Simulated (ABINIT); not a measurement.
Two runs on PtSe2 (P-3m1).

It takes space group P-3m1 (No. 164, trigonal). Conventional cell: a = 3.717 Å, b = 3.717 Å, c = 5.820 Å, α = 90.00°, β = 90.00°, γ = 120.00°. Pt has 6 Se at 2.52 Å nearest. Se has 3 Pt at 2.52 Å nearest. Farther neighbours and most contacts between anions are not listed.

```xyz
3
Lattice="3.7173 0.0000 0.0000 -1.8587 3.2193 0.0000 0.0000 0.0000 5.8201" Properties=species:S:1:pos:R:3 pbc="T T T"
Pt    0.0000    0.0000    0.0000
Se    1.8587    1.0731    4.5083
Se    0.0000    2.1462    1.3118
```

The cell and positions are those that the Materials Project relaxed with its own functionals (PBE, PBE+U or r2SCAN), kept fixed. Spin-orbit coupling is left out unless a run names it.

The first (ABINIT, G0W0 on LDA, norm-conserving files, 3×3×2 mesh, 97 bands, screening to 68.6 eV, Godby-Needs plasmon pole) moved the gap on the mesh from 0.68 eV to 1.20 eV.

Question: What gap does the second give (ABINIT, G0W0 on LDA, norm-conserving files, 3×3×2 mesh, 549 bands, screening to 274.8 eV, Godby-Needs plasmon pole)?

1.27 eV, that is +0.08 eV from the first. More bands and a higher cutoff deepen the correlation part, unequally for the two edges.

A denser mesh or path gives a starting gap of 0.52 eV: the GW mesh misses a band edge, so its gaps are not the fundamental one.

The 3×3×2 mesh is coarse for this cell, which bears on the long-range parts of exchange and screening.

Wall times in the study that this comes from, which may hold more runs than are used here (ABINIT, LDA, PtSe2, 3 atoms, cutoff 48 Ha), all on 4 MPI ranks of Arm Neoverse V1, shared host:

| run | k-mesh | bands | screening cutoff | frequencies | wall time |
| --- | --- | --- | --- | --- | --- |
| SCF | 6×6×4 | – | – | – | 1.7 min |
| states at fixed density | 3×3×2 | 603 | – | – | 16 min |
| screening | 3×3×2 | 97 | 2.5 Ha | plasmon pole | 31 s |
| G0W0 self-energy | 3×3×2 | 97 | 2.5 Ha | plasmon pole | 8.1 s |
| screening | 3×3×2 | 549 | 10.1 Ha | plasmon pole | 9.3 min |
| G0W0 self-energy | 3×3×2 | 549 | 10.1 Ha | plasmon pole | 7 min |

Each time is that of one step. Some steps read the files of earlier runs, which need not all be listed here.

[Paths, hosts, dates, memory and timing lines, banners, echoed tables and standing remarks are left out of the program output.]

[Logs are printed without paths, hosts, clocks, repeated set-up lines and the standing remarks that a program may print on its own settings, such as how far it seeks lower states.]

[Runs of the session that timed out or met a known fault of the program may be left out.]

[Hosts, paths, dates, database ids (printed as entryN), source tags and the programs' standing remarks are cut or masked in the printed files.]

[G0W0 gaps are taken among the corrected bands and points alone; a level outside them can change the order at an edge.]

[Where the unnamed code stands beside ABINIT at settings called matched, ABINIT's density can come from a denser mesh and the files from another edition; pairs whose starting gaps differed by over 0.03 eV were left out, so agreement reads better than it is.]
